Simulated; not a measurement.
# ZnS (F-43m): modes against uniaxial strain along [110]

Wanted: the shifts of the zone-centre modes of ZnS (F-43m) with strain.

Program: an electronic-structure code. Level of theory: DFT PBE, scalar-relativistic, plane waves, PAW; PAW set soft_1. Results are calculated unless marked as measured.

Report form: the programs' logs are mostly left out.

The database entry behind the starting cell differs from later determinations by our own check (about 0.1 % short), so it need not match the best structure at ambient conditions.

### Step 1. The starting structure

It takes space group F-43m (No. 216, cubic). Conventional cell: a = 5.404 Å, b = 5.404 Å, c = 5.404 Å, α = 90.00°, β = 90.00°, γ = 90.00°. S has 4 Zn at 2.34 Å nearest. Nearest to Zn lie 4 S at 2.34 Å. Farther neighbours and most contacts between anions are not listed.

### Step 2. Relaxation

Harmonic phonons are second derivatives at a point where the forces vanish, and they are wanted at zero stress, so atoms and cell are relaxed first.

input.yaml reads:

```yaml
crystal:
  lattice:
    - [0.0, 2.702, 2.702]
    - [2.702, 0.0, 2.702]
    - [2.702, 2.702, 0.0]
  atoms:
    - { symbol: S, position: [0.0, 0.0, 0.0] }
    - { symbol: Zn, position: [0.75, 0.75, 0.75] }
kpoints:
  mp_grid: { grid: [10, 10, 10] }
hamiltonian:
  xc: pbe
  pseudopotentials: { kind: paw, paw: { folder: soft_1 } }
scf:
  occupations: { method: gaussian, width: 0.02 }
output:
  forces: true
  stress: true
  eigenvalues: true
  write_density: true
  write_potential: true
  elf: true
  volumetric_format: npy
relax:
  adjacent_minimum: "off"
  f_tol: 0.005
  max_steps: 80
  cell: { stress_tol: 0.05 }
```

Started as:

```console
> dft run input.yaml --threads 4 --pin off --max-ram 10240MiB --backend cpu --events-out ev --progress --plain --runs-dir out
```

It took 4.4 s on 4 threads of Intel Xeon Platinum 8259CL at 2.50GHz (Skylake/Cascade Lake), shared host; peak memory 0.39 GiB.

Step by step:

| step | energy less that of the first step (eV) | largest force component (eV/Å) | pressure (GPa) | volume (Å³) |
| --- | --- | --- | --- | --- |
| 1 | 0.0000 | 0.0000 | 1.60 | 39.45 |
| 2 | -0.0032 | 0.0000 | 0.68 | 39.94 |
| 3 | -0.0039 | 0.0000 | 0.03 | 40.31 |
| 4* | -0.0043 | 0.0000 | 0.03 | 40.31 |

Relaxation steps marked * repeat the geometry before them on a plane-wave basis chosen anew for their cell, so energy and pressure can jump there.

Forces are held to the 24 operations that the run works with; a distortion that breaks them can't arise in this run.

| conventional cell, symmetrised | before | after | change |
| --- | --- | --- | --- |
| a (Å) | 5.404 | 5.443 | +0.7 % |
| b (Å) | 5.404 | 5.443 | +0.7 % |
| c (Å) | 5.404 | 5.443 | +0.7 % |
| volume (Å³/atom) | 19.73 | 20.16 | +2.2 % |

The relaxed structure:

```xyz
2
Lattice="0.0000 2.7215 2.7215 2.7215 0.0000 2.7215 2.7215 2.7215 0.0000" Properties=species:S:1:pos:R:3 pbc="T T T"
S     0.0000    0.0000    0.0000
Zn    4.0822    4.0822    4.0822
```

Numbers from this step:

* pressure: 0.02617 GPa
* gap on the k-mesh: 2.013 eV
* volume per atom: 20.16 Å³

ELF in the ac plane of a cell with a along [110], b along [-110] and c along [001] of the cube at fractional y = 0.000, with atoms of S and Zn within 0.2 Å of it. It is the smooth field of the valence electrons, not physical close to the nuclei.

Values, 8 rows by 16 columns, each cell a mean:
```
0.45 0.75 0.61 0.18 0.10 0.46 0.76 0.56 0.45 0.75 0.61 0.18 0.10 0.46 0.76 0.56
0.70 0.55 0.25 0.04 0.02 0.15 0.46 0.67 0.70 0.55 0.25 0.04 0.02 0.15 0.46 0.67
0.17 0.09 0.03 0.02 0.02 0.02 0.06 0.15 0.17 0.09 0.03 0.02 0.02 0.02 0.06 0.15
0.01 0.02 0.05 0.08 0.09 0.06 0.03 0.02 0.01 0.02 0.05 0.08 0.09 0.06 0.03 0.02
0.03 0.07 0.14 0.14 0.14 0.15 0.10 0.04 0.03 0.07 0.14 0.14 0.14 0.15 0.10 0.04
0.28 0.20 0.14 0.04 0.02 0.11 0.18 0.26 0.28 0.20 0.14 0.04 0.02 0.11 0.18 0.26
0.77 0.64 0.23 0.06 0.04 0.15 0.50 0.77 0.77 0.64 0.23 0.06 0.04 0.15 0.50 0.77
0.31 0.79 0.63 0.21 0.16 0.45 0.83 0.48 0.31 0.79 0.63 0.21 0.16 0.45 0.83 0.48
```
Columns run along a (7.7 Å), rows up along c (5.4 Å), edges of the conventional cell, whose origin can differ from the input's. Atoms in or near the plane, at fractional coordinates: S at (0.50, 0.00), S at (0.00, 0.00), Zn at (0.75, 0.25), Zn at (0.25, 0.25).

Valence density in the ac plane of a cell with a along [110], b along [-110] and c along [001] of the cube at fractional y = 0.000, with atoms of S and Zn within 0.2 Å of it. It is the smooth field of the valence electrons, not physical close to the nuclei.

Ten steps, logarithmic in the rise over the least value, from '_' (0 e/Å³) to '@' (33 e/Å³), each cell a mean:
```
::::::..______..::::::::::..________..::::
::::..__________..::::::::..________..::::
....______________........____________....
__________________________________________
__________________________________________
__________________________________________
__________________________________________
__________..__________________....________
______..::--::..____________..----..______
______::**%%**::__________..==%%##==..____
......--##@@##--............++@@@@++......
::::..::==**==::..::::::....--****--....::
----::....::....::------::::..::::..::::--
..--::..______..::--..::--::..____..::--::
```
Columns run along a (7.7 Å), rows up along c (5.4 Å), edges of the conventional cell, whose origin can differ from the input's. Atoms in or near the plane, at fractional coordinates: S at (0.50, 0.00), S at (0.00, 0.00), Zn at (0.75, 0.25), Zn at (0.25, 0.25).

Electrostatic potential energy in the ac plane of a cell with a along [110], b along [-110] and c along [001] of the cube at fractional y = 0.000, with atoms of S and Zn within 0.2 Å of it. With pseudopotentials it is smooth inside the atoms' cores, unlike the true potential.

Values in eV, 8 rows by 16 columns, each cell a mean:
```
-30 -15   6  10  10   8  -5 -29 -30 -15   6  10  10   8  -5 -29
  3   7  10  11  11  10   8   4   3   7  10  11  11  10   8   4
 10  10  10  11  11  11  10  10  10  10  10  11  11  11  10  10
 10  10  10   9   9  10  10  10  10  10  10   9   9  10  10  10
 10   9   6  -4  -6   3   8  10  10   9   6  -4  -6   3   8  10
  9   7 -12 -46 -50 -26   4   9   9   7 -12 -46 -50 -26   4   9
 -4   3  -8 -38 -43 -19   3  -2  -4   3  -8 -38 -43 -19   3  -2
-31 -20   3   3   1   5  -9 -32 -31 -20   3   3   1   5  -9 -32
```
Columns run along a (7.7 Å; values clipped at the 3rd and 97th percentile), rows up along c (5.4 Å), edges of the conventional cell, whose origin can differ from the input's. Atoms in or near the plane, at fractional coordinates: S at (0.50, 0.00), S at (0.00, 0.00), Zn at (0.75, 0.25), Zn at (0.25, 0.25).

In this step the volume went from 19.73 to 20.16 Å³/atom.

### Step 3. Tight relaxation

Phonons need small forces and stress, so the relaxation is finished with tight tolerances on 12×12×12 k points.

input.yaml reads:

```yaml
crystal:
  lattice:
    - [0.0, 2.7214907833, 2.7214907833]
    - [2.7214907833, 0.0, 2.7214907833]
    - [2.7214907833, 2.7214907833, 0.0]
  atoms:
    - { symbol: S, position: [0.0, 0.0, 0.0] }
    - { symbol: Zn, position: [0.75, 0.75, 0.75] }
kpoints:
  mp_grid: { grid: [12, 12, 12] }
hamiltonian:
  xc: pbe
  pseudopotentials: { kind: paw, paw: { folder: soft_1 } }
scf:
  occupations: { method: fixed }
output:
  forces: true
  stress: true
  eigenvalues: true
relax:
  adjacent_minimum: "off"
  f_tol: 0.001
  max_steps: 60
  cell: { stress_tol: 0.01 }
```

Wall time 5.6 s (4 threads); peak memory 0.41 GiB.

Little changed from the start: no atom moved by 0.005 Å and no cell edge by 0.1 %.

Numbers from this step:

- pressure: 6.35e-5 GPa
- gap on the k-mesh: 2.011 eV

The forces vanish by symmetry and the pressure is 0.000 GPa, within the tolerances set. The cell now holds 20.16 Å³/atom.

### Step 4. Modes at rest

The modes at rest are the reference of the series, and the response to a field gives the dielectric tensor and the Born charges.

input.yaml, the sections that differ from step 3:

```yaml
crystal:
  lattice:
    - [0.0, 2.7218308553, 2.7218308553]
    - [2.7218308553, 0.0, 2.7218308553]
    - [2.7218308553, 2.7218308553, 0.0]
  atoms:
    - { symbol: S, position: [0.0, 0.0, 0.0] }
    - { symbol: Zn, position: [0.75, 0.75, 0.75] }
output:
  eigenvalues: true
phonons:
  method: dfpt
  dielectric: true
  rigid_motions: translations
# kpoints, hamiltonian, scf: as in step 3
# relax: removed
```

Run time: 34 s. Hardware: 4 threads; peak memory 0.84 GiB; 2.1 min of CPU time.

This step gave:

```
sum-rule residual before enforcement                    : 2.46e-4 eV/Å²
miss of the charge sum rule                             : 4.02e-4 e
estimated error of the dielectric tensor                : 0.01519
estimated error of the Born charges                     : 0.01263 e
point group                                             : -43m
highest optical mode at the zone centre (no LO-TO term) : 260.1 cm⁻¹
lowest optical zone-centre mode                         : 260.1 cm⁻¹
mean high-frequency dielectric constant                 : 5.936
largest Born charge (third of the trace)                : -2.018 e
mean static dielectric constant                         : 9.347
top of the zone-centre spectrum with the field          : 326.4 cm⁻¹
```

Without the LO-TO term. Patterns of degenerate modes are one choice out of their space. The modes at Γ (shares of kinetic energy by element, %):

| mode | frequency (cm⁻¹) | symmetry | S % | Zn % |
| --- | --- | --- | --- | --- |
| 1 | 0.0 | acoustic | 33 | 67 |
| 2 | 0.0 | acoustic | 33 | 67 |
| 3 | 0.0 | acoustic | 33 | 67 |
| 4 | 260.1 | T2 | 67 | 33 |
| 5 | 260.1 | T2 | 67 | 33 |
| 6 | 260.1 | T2 | 67 | 33 |

Displacements in mode 5 (260.1 cm⁻¹), the largest set to 1:
```
S1   0.00  1.00  0.08
Zn2  0.00 -0.49 -0.04
```

Optical modes at the zone centre, without and with the macroscopic field of the longitudinal modes; each column is sorted by frequency, so a row need not hold one and the same mode. Modes with and without the field, by row:

| rank among optical modes | no field (cm⁻¹) | q along (1, 0, 0) (cm⁻¹) |
| --- | --- | --- |
| 1 | 260.1 | 260.1 |
| 2 | 260.1 | 260.1 |
| 3 | 260.1 | 326.4 |

Born charge (rows field, columns displacement) (e), principal values of the symmetric part by kind of site:

| atom | atoms with these values | low | middle | high | mean |
| --- | --- | --- | --- | --- | --- |
| S1 | 1 | -2.02 | -2.02 | -2.02 | -2.02 |
| Zn2 | 1 | 2.02 | 2.02 | 2.02 | 2.02 |

In full for Zn2:

```
2.02 0.00 0.00
0.00 2.02 0.00
0.00 0.00 2.02
```

High-frequency dielectric tensor:

```
5.94 0.00 0.00
0.00 5.94 0.00
0.00 0.00 5.94
```

Static dielectric tensor (ions relaxed, fixed cell):

```
9.35 0.00 0.00
0.00 9.35 0.00
0.00 0.00 9.35
```

Transverse modes. Lines of the infrared spectrum (strongest = 100):

| position (cm⁻¹) | label | relative intensity |
| --- | --- | --- |
| 260 | T2 | 100 |

Before it was imposed, the acoustic sum rule was missed by 2.5e-4 eV/Å² and the charge sum rule by 4.0e-4 e. Small misses are needed for a sound result but don't prove that mesh and cutoff are converged. The lowest optical mode is real, 260 cm⁻¹.

### Step 5. Relaxation of a member: uniaxial strain of +4 % along [110]

The cell takes a uniaxial strain of +4 % along [110]. The strained length and the angles are held, while the rest of the cell and the atoms relax.

input.yaml, the sections that differ from step 4:

```yaml
crystal:
  lattice:
    - [0.0532235636, 2.777480526, 2.6728321015]
    - [2.777480526, 0.0532235636, 2.6728321015]
    - [2.8307040897, 2.8307040897, 0.0]
  atoms:
    - { symbol: S, position: [-0.0023201871, -0.0023201871, 0.0023201871] }
    - { symbol: Zn, position: [0.7523201871, 0.7523201871, 0.7476798129] }
  conventional_axes: [[0, 0, 1], [1, -1, 0], [1, 1, -1]]
output:
  forces: true
  stress: true
  eigenvalues: true
relax:
  adjacent_minimum: "off"
  f_tol: 0.001
  max_steps: 60
  cell: { stress_tol: 0.01, fix: [a, angles] }
# kpoints, hamiltonian, scf: as in step 4
# phonons: removed
```

The job ended after 20 s (4 threads; peak memory 0.54 GiB).

The steps of the relaxation:

| step | energy less that of the first step (eV) | largest force component (eV/Å) | pressure (GPa) | volume (Å³) |
| --- | --- | --- | --- | --- |
| 1 | 0.0000 | 0.0337 | -1.46 | 41.22 |
| 2 | -0.0004 | 0.0230 | -1.25 | 41.08 |
| 3 | -0.0006 | 0.0027 | -1.11 | 40.98 |
| 4 | -0.0006 | 0.0000 | -1.12 | 40.98 |
| 5* | -0.0005 | 0.0000 | -1.12 | 40.98 |

Relaxation steps marked * repeat the geometry before them on a plane-wave basis chosen anew for their cell, so energy and pressure can jump there.

The run keeps the 4 symmetry operations that it works with, so distortions that break them were not tested.

| conventional cell, symmetrised | before | after | change |
| --- | --- | --- | --- |
| a (Å) | 3.853 | 3.854 | +0.0 % |
| b (Å) | 4.003 | 4.003 | +0.0 % |
| c (Å) | 5.346 | 5.312 | -0.6 % |
| volume (Å³/atom) | 20.61 | 20.49 | -0.6 % |

Final coordinates:

```cif
data_structure
_symmetry_space_group_name_H-M 'P 1'
_symmetry_Int_Tables_number 1
_cell_length_a 3.8438
_cell_length_b 3.8438
_cell_length_c 4.0032
_cell_angle_alpha 58.619
_cell_angle_beta 58.619
_cell_angle_gamma 60.178
_cell_volume 40.98
loop_
_atom_site_label
_atom_site_type_symbol
_atom_site_fract_x
_atom_site_fract_y
_atom_site_fract_z
_atom_site_occupancy
S1 S 0.99698 0.99698 0.00302 1
Zn2 Zn 0.75302 0.75302 0.74698 1
```

This step gave:

| Property | Result |
| --- | --- |
| pressure | -1.119 GPa |
| gap on the k-mesh | 1.837 eV |
| volume per atom | 20.49 Å³ |

The largest force component left is 0.032 meV/Å.

### Step 6. Zone-centre modes of the member: uniaxial strain of +4 % along [110]

The zone-centre modes follow for uniaxial strain of +4 % along [110].

input.yaml, the sections that differ from step 5:

```yaml
crystal:
  lattice:
    - [0.0526945231, 2.7780095665, 2.6561374851]
    - [2.7780095665, 0.0526945231, 2.6561374851]
    - [2.8307040897, 2.8307040897, 1.0e-10]
  atoms:
    - { symbol: S, position: [-0.0030232311, -0.0030232311, 0.0030232311] }
    - { symbol: Zn, position: [0.7530232311, 0.7530232311, 0.7469767689] }
output:
  eigenvalues: true
phonons:
  method: dfpt
# kpoints, hamiltonian, scf: as in step 5
# relax: removed
```

Run time: 30 s. Hardware: 4 threads; peak memory 1 GiB; 1.8 min of CPU time.

Numbers from this step:

| Item | Value |
| --- | --- |
| sum-rule residual before enforcement | 5.91e-5 eV/Å² |
| point group | mm2 |
| highest optical mode at the zone centre (no LO-TO term) | 260.7 cm⁻¹ |
| lowest optical zone-centre mode | 243.8 cm⁻¹ |

Without the LO-TO term. Patterns of degenerate modes are one choice out of their space. The modes at Γ (shares of kinetic energy by element, %):

| mode | frequency (cm⁻¹) | symmetry | S % | Zn % |
| --- | --- | --- | --- | --- |
| 1 | 0.0 | acoustic | 33 | 67 |
| 2 | 0.0 | acoustic | 33 | 67 |
| 3 | 0.0 | acoustic | 33 | 67 |
| 4 | 243.8 | B2 | 67 | 33 |
| 5 | 249.9 | A1 | 67 | 33 |
| 6 | 260.7 | B1 | 67 | 33 |

Displacements in mode 4 (243.8 cm⁻¹), the largest set to 1:
```
S1   1.00  1.00  0.00
Zn2 -0.49 -0.49  0.00
```

Displacements in mode 6 (260.7 cm⁻¹), the largest set to 1:
```
S1  -1.00  1.00  0.00
Zn2  0.49 -0.49  0.00
```

Without the LO-TO term the lowest optical mode is real, 244 cm⁻¹, and the highest lies at 260.7 cm⁻¹.

### Step 7. Relaxation of a member: uniaxial strain of -4 % along [110]

The cell takes a uniaxial strain of -4 % along [110]. The strained length and the angles are held, while the rest of the cell and the atoms relax.

input.yaml, the sections that differ from step 6:

```yaml
crystal:
  lattice:
    - [-0.053927723, 2.6668853441, 2.7688877196]
    - [2.6668853441, -0.053927723, 2.7688877196]
    - [2.612957621, 2.612957621, 0.0]
  atoms:
    - { symbol: S, position: [0.0026195723, 0.0026195723, -0.0026195723] }
    - { symbol: Zn, position: [0.7473804277, 0.7473804277, 0.7526195723] }
  conventional_axes: [[0, 0, 1], [1, -1, 0], [1, 1, -1]]
output:
  forces: true
  stress: true
  eigenvalues: true
relax:
  adjacent_minimum: "off"
  f_tol: 0.001
  max_steps: 60
  cell: { stress_tol: 0.01, fix: [a, angles] }
# kpoints, hamiltonian, scf: as in step 6
# phonons: removed
```

Run time: 20 s. Hardware: 4 threads; peak memory 0.53 GiB; 78 s of CPU time.

(Continued in part 2 of 2.)

[Logs are printed without paths, hosts, clocks, repeated set-up lines and the standing remarks that a program may print on its own settings, such as how far it seeks lower states.]

[Hosts, paths, dates, database ids (printed as entryN), source tags and the programs' standing remarks are cut or masked in the printed files.]
